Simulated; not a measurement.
# Bands, cutoff and cost in G0W0 for MgIn2O4 (Fd-3m), part 2 of 2

How do accuracy and time trade against each other in G0W0 on MgIn2O4 (Fd-3m)?

G0W0 on LDA, plane waves, PAW. Known limits of the many-body steps: not at the basis limit; no spin-orbit coupling; coarse k mesh.

So far. Step 4 (1019 empty bands, screening to 180 eV): Against the run with 4×4×4 mesh, 473 empty bands, screening to 108 eV, the gap moves by +0.14 eV.

### 5. Changing the k mesh: 2×2×2 mesh, 473 empty bands, screening to 108 eV

Only the mesh changes. It samples the long-range screening, which converges on its own terms. Bands and cutoff differ from the step before, so it is read against an earlier run that matches them.

The input, input.yaml:

```yaml
crystal:
  lattice:
    - [0.0, 4.529841, 4.529841]
    - [4.529841, 0.0, 4.529841]
    - [4.529841, 4.529841, 0.0]
  atoms:
    - { symbol: Mg, position: [0.75, 0.75, 0.75] }
    - { symbol: Mg, position: [0.5, 0.5, 0.5] }
    - { symbol: In, position: [0.625, 0.125, 0.125] }
    - { symbol: In, position: [0.125, 0.125, 0.125] }
    - { symbol: In, position: [0.125, 0.625, 0.125] }
    - { symbol: In, position: [0.125, 0.125, 0.625] }
    - { symbol: O, position: [0.369122, 0.369122, 0.369122] }
    - { symbol: O, position: [0.357366, 0.880878, 0.880878] }
    - { symbol: O, position: [0.880878, 0.880878, 0.357366] }
    - { symbol: O, position: [0.880878, 0.357366, 0.880878] }
    - { symbol: O, position: [0.369122, 0.369122, 0.892634] }
    - { symbol: O, position: [0.369122, 0.892634, 0.369122] }
    - { symbol: O, position: [0.880878, 0.880878, 0.880878] }
    - { symbol: O, position: [0.892634, 0.369122, 0.369122] }
kpoints:
  mp_grid: { grid: [2, 2, 2] }
hamiltonian:
  xc: lda
scf:
  occupations: { method: fixed }
gw:
  n_empty_bands: 473
  ecut_chi: 108
  qp_bands: [v4, c4]
  qp_kpoints: band_edges
  screening: { model: contour_deformation }
```

Started as:

```
$ dft run input.yaml --threads 3 --pin off --max-ram 92160MiB --backend cuda --events-out ev --progress --plain --runs-dir out --devices 1 --max-vram 13GiB
```

Numbers of over 12 decimals in the logs are rounded to 6 here.

The log of the run:

```text
GPUs: using 1 of 1 available (devices: 1).
[...]
GPU FFT provider: cuFFT
GPU libraries: cuBLAS 13.8.2, cuFFT 12.4.0, cuSOLVER 12.3.4
Crystal: 14 atoms, lattice volume = 185.900 Å³
Basis set: ecut = 420 eV, 3695 PW (Γ)
Bands: 74, of which v1, the nominal top of the filled ones, is band 60 counted from 1 (59 counted from 0)
Symmetry: 48 space group operations
[...]
k-points: 3 of 8
[...]
0    64     11.9174    -9.6715    -4.3639   -15.2046  0.7976    13.1252    13.0866  root
[...]
2    61     11.4828   -13.9220    -3.7176   -18.8859  0.7707    12.7740    12.7291  root
     2    62     11.4828   -13.9220    -3.7176   -18.8859  0.7707    12.7740    12.7291  root
     2    63     12.9939   -13.8883    -4.4274   -19.7820  0.7639    14.5413    14.4602  root
     2    64     12.9939   -13.8883    -4.4274   -19.7820  0.7639    14.5413    14.4602  root
[key lines of the parts left out:]
SCF converged after 7 iterations
Free energy (F): -30080.525477 eV
Fermi energy:    6.749775 eV
```

Wall time 14 s (1 × NVIDIA H100 80GB HBM3 (shared by 6 runs) with 3 threads of AMD EPYC 7R13 (Zen 3), shared host); peak memory 1.3 GiB; 9.4 s of CPU time.

This step gave:

| Item | Value |
| --- | --- |
| bands summed | 533 |
| RPA ε∞ on this mesh (eigenvalues) | 4.998, 4.998, 4.998 |
| plane waves in the screening matrix | 459 |
| G0W0 gap on the mesh | 2.969 eV |
| k of the valence top | 0, 0, 0 |
| k of the conduction bottom | 0, 0, 0 |
| starting gap on the mesh | 1.681 eV |
| least direct G0W0 gap on the computed points | 2.969 eV |

Against the run with 4×4×4 mesh, 473 empty bands, screening to 108 eV, the gap moves by −0.09 eV.

### 6. Changing the frequency model: 4×4×4 mesh, 1019 empty bands, screening to 180 eV, plasmon pole

A plasmon pole stands in for the full frequency dependence of the screening; this run shows what that costs in accuracy. Bands and cutoff differ from the step before, so it is read against an earlier run that matches them.

input.yaml, as its differences from that of step 5:

```diff
@@ -21,3 +21,3 @@
 kpoints:
-  mp_grid: { grid: [2, 2, 2] }
+  mp_grid: { grid: [4, 4, 4] }
 hamiltonian:
@@ -27,6 +27,6 @@
 gw:
-  n_empty_bands: 473
-  ecut_chi: 108
+  n_empty_bands: 1019
+  ecut_chi: 180.0
   qp_bands: [v4, c4]
   qp_kpoints: band_edges
-  screening: { model: contour_deformation }
+  screening: { model: godby_needs }
```

The log of the run:

```text
GPUs: using 1 of 1 available (devices: 1).
[...]
GPU FFT provider: cuFFT
GPU libraries: cuBLAS 13.8.2, cuFFT 12.4.0, cuSOLVER 12.3.4
Crystal: 14 atoms, lattice volume = 185.900 Å³
Basis set: ecut = 420 eV, 3695 PW (Γ)
Bands: 74, of which v1, the nominal top of the filled ones, is band 60 counted from 1 (59 counted from 0)
Symmetry: 48 space group operations
[...]
k-points: 8 of 64
[...]
0    64     11.9119    -9.7642    -4.2717   -15.2252  0.8405    13.1082    13.1013  root
[...]
7    61     11.6376   -14.2666    -3.7538   -19.3482  0.8086    12.9720    12.9655  root
     7    62     11.6376   -14.2666    -3.7538   -19.3482  0.8086    12.9720    12.9655  root
     7    63     12.6102   -12.7452    -4.0289   -18.1004  0.8138    13.9431    13.9363  root
     7    64     12.6102   -12.7452    -4.0289   -18.1004  0.8138    13.9431    13.9363  root
[key lines of the parts left out:]
SCF converged after 7 iterations
Free energy (F): -30080.647178 eV
Fermi energy:    6.729504 eV
```

Run time: 1.9 min. Hardware: 1 × NVIDIA H100 80GB HBM3 (shared by 6 runs) with 3 threads; peak memory 9.3 GiB.

Numbers from this step:

| Item | Value |
| --- | --- |
| bands summed | 1079 |
| plasmon-pole fit frequency | 29.83 eV |
| RPA ε∞ on this mesh (eigenvalues) | 4.073, 4.073, 4.073 |
| plane waves in the screening matrix | 965 |
| G0W0 gap on the mesh | 3.182 eV |
| k of the valence top | 0, 0, 0 |
| k of the conduction bottom | 0, 0, 0 |
| starting gap on the mesh | 1.694 eV |
| least direct G0W0 gap on the computed points | 3.182 eV |

Against the run with 4×4×4 mesh, 1019 empty bands, screening to 180 eV, the gap moves by −0.012 eV.

### 7. Changing the files and raising the bands: 4×4×4 mesh, 1511 empty bands, screening to 234 eV, hard PAW files

Other atomic data (hard PAW) test the pseudisation: the cutoff goes from 420 to 930 eV and the valence electrons from 120 to 152, which opens shells that were frozen. Bands and screening cutoff change too, so the step is no clean test of the files.

input.yaml, as its differences from that of step 6:

```diff
@@ -24,2 +24,3 @@
   xc: lda
+  pseudopotentials: { kind: paw, source: dft }
 scf:
@@ -27,6 +28,6 @@
 gw:
-  n_empty_bands: 1019
-  ecut_chi: 180.0
+  n_empty_bands: 1511
+  ecut_chi: 234.0
   qp_bands: [v4, c4]
   qp_kpoints: band_edges
-  screening: { model: godby_needs }
+  screening: { model: contour_deformation }
```

The log of the run:

```text
GPUs: using 1 of 1 available (devices: 1).
[...]
GPU FFT provider: cuFFT
GPU libraries: cuBLAS 13.8.2, cuFFT 12.4.0, cuSOLVER 12.3.4
Crystal: 14 atoms, lattice volume = 185.900 Å³
Basis set: ecut = 930 eV, 12039 PW (Γ)
Bands: 92, of which v1, the nominal top of the filled ones, is band 76 counted from 1 (75 counted from 0)
Symmetry: 48 space group operations
[...]
k-points: 8 of 64
[...]
0    80     12.9963    -9.7650    -4.4116   -15.2285  0.8138    14.0630    14.0482  root
[...]
7    77     12.7284   -14.2701    -4.0416   -19.3547  0.7773    13.7887    13.7712  root
     7    78     12.7284   -14.2701    -4.0416   -19.3547  0.7773    13.7887    13.7712  root
     7    79     13.6993   -12.7465    -4.2930   -18.1041  0.7805    14.7833    14.7639  root
     7    80     13.6993   -12.7465    -4.2930   -18.1041  0.7805    14.7833    14.7639  root
[key lines of the parts left out:]
SCF converged after 9 iterations
Free energy (F): -43557.927860 eV
Fermi energy:    7.816216 eV
```

Run time: 4.8 min. Hardware: 1 × NVIDIA H100 80GB HBM3 (shared by 6 runs) with 3 threads; peak memory 8.6 GiB; 7.5 min of CPU time.

This step gave:

* bands summed: 1587
* RPA ε∞ on this mesh (eigenvalues): 4.066, 4.066, 4.066
* plane waves in the screening matrix: 1459
* G0W0 gap on the mesh: 3.272 eV
* k of the valence top: 0, 0, 0
* k of the conduction bottom: 0, 0, 0
* starting gap on the mesh: 1.698 eV
* least direct G0W0 gap on the computed points: 3.272 eV

Against the run with 4×4×4 mesh, 1019 empty bands, screening to 180 eV, the gap moves by +0.08 eV.

### 8. Side by side

Times are wall times on 1 × NVIDIA H100 80GB HBM3 (shared by 6 runs) with 3 threads of AMD EPYC 7R13 (Zen 3), shared host, good to a factor of about two.

| mesh | files | frequency | bands summed | cutoff (eV) | start (eV) | G0W0 (eV) | time | host memory (GiB) |
| --- | --- | --- | --- | --- | --- | --- | --- | --- |
| 4×4×4 | default PAW | contour deformation | 227 | 54 | 1.694 | 2.944 | 17 s | 1.3 |
| 4×4×4 | default PAW | contour deformation | 533 | 108 | 1.694 | 3.058 | 33 s | 1.9 |
| 4×4×4 | default PAW | contour deformation | 1079 | 180 | 1.694 | 3.193 | 66 s | 3.7 |
| 2×2×2 | default PAW | contour deformation | 533 | 108 | 1.681 | 2.969 | 14 s | 1.3 |
| 4×4×4 | default PAW | plasmon pole | 1079 | 180 | 1.694 | 3.182 | 1.9 min | 9.3 |
| 4×4×4 | hard PAW | contour deformation | 1587 | 234 | 1.698 | 3.272 | 4.8 min | 8.6 |

The parts of the quasiparticle energy at the two band edges (eV; QP = start + Σx + Σc − Vxc):

| run | edge | start | Σx | Σc | Vxc | Z | QP |
| --- | --- | --- | --- | --- | --- | --- | --- |
| 227 bands | valence top | 6.73 | -26.72 | 4.74 | -21.77 | 0.75 | 6.52 |
| 227 bands | conduction bottom | 8.42 | -11.33 | -2.88 | -15.25 | 0.82 | 9.46 |
| 533 bands | valence top | 6.73 | -26.72 | 4.47 | -21.77 | 0.74 | 6.25 |
| 533 bands | conduction bottom | 8.42 | -11.33 | -3.03 | -15.25 | 0.82 | 9.30 |
| 1079 bands | valence top | 6.73 | -26.72 | 4.21 | -21.77 | 0.74 | 5.99 |
| 1079 bands | conduction bottom | 8.42 | -11.33 | -3.16 | -15.25 | 0.82 | 9.18 |

### 9. Outcome

```json
{"227 bands, 54 eV": "2.944 eV", "533 bands, 108 eV": "3.058 eV", "1079 bands, 180 eV": "3.193 eV", "estimated limit in bands and cutoff": "3.33 eV", "mesh and start": "4×4×4, LDA"}
```

What this shows: A line in one over the bands through the two highest rungs gives 3.33 eV, +0.13 eV from the top rung; the pair below gives 3.14 eV, so the estimate is still climbing. The rungs stand 0.38 eV (227 bands), 0.27 eV (533 bands) and 0.13 eV (1079 bands) from it. From 227 to 1079 bands the gap moves by +0.25 eV while the time grows 4.0-fold. Σc changes by −0.53 eV at the valence top and −0.28 eV at the conduction bottom, so both edges matter. On the 2×2×2 mesh in place of 4×4×4 the gap differs by −0.09 eV, of which −0.01 eV is already in the start. The plasmon-pole model gives −0.01 eV against contour deformation, 1 % of the correction, and saved no time in this program. With hard PAW files and 1587 bands the gap is 3.27 eV; the line for the default PAW files gives 3.24 eV at that count, a difference of +0.04 eV that holds the line's own error too. The many-body steps are scalar-relativistic: spin-orbit coupling is not in them.

[Paths, hosts, dates, memory and timing lines, banners, echoed tables and standing remarks are left out of the program output.]

[Logs are printed without paths, hosts, clocks, repeated set-up lines and the standing remarks that a program may print on its own settings, such as how far it seeks lower states.]

[Runs of the session that timed out or met a known fault of the program may be left out.]

[Cells called generated may have been cut or substituted from an entry of the Crystallography Open Database or the Materials Project.]

[Hosts, paths, dates, database ids (printed as entryN), source tags and the programs' standing remarks are cut or masked in the printed files.]
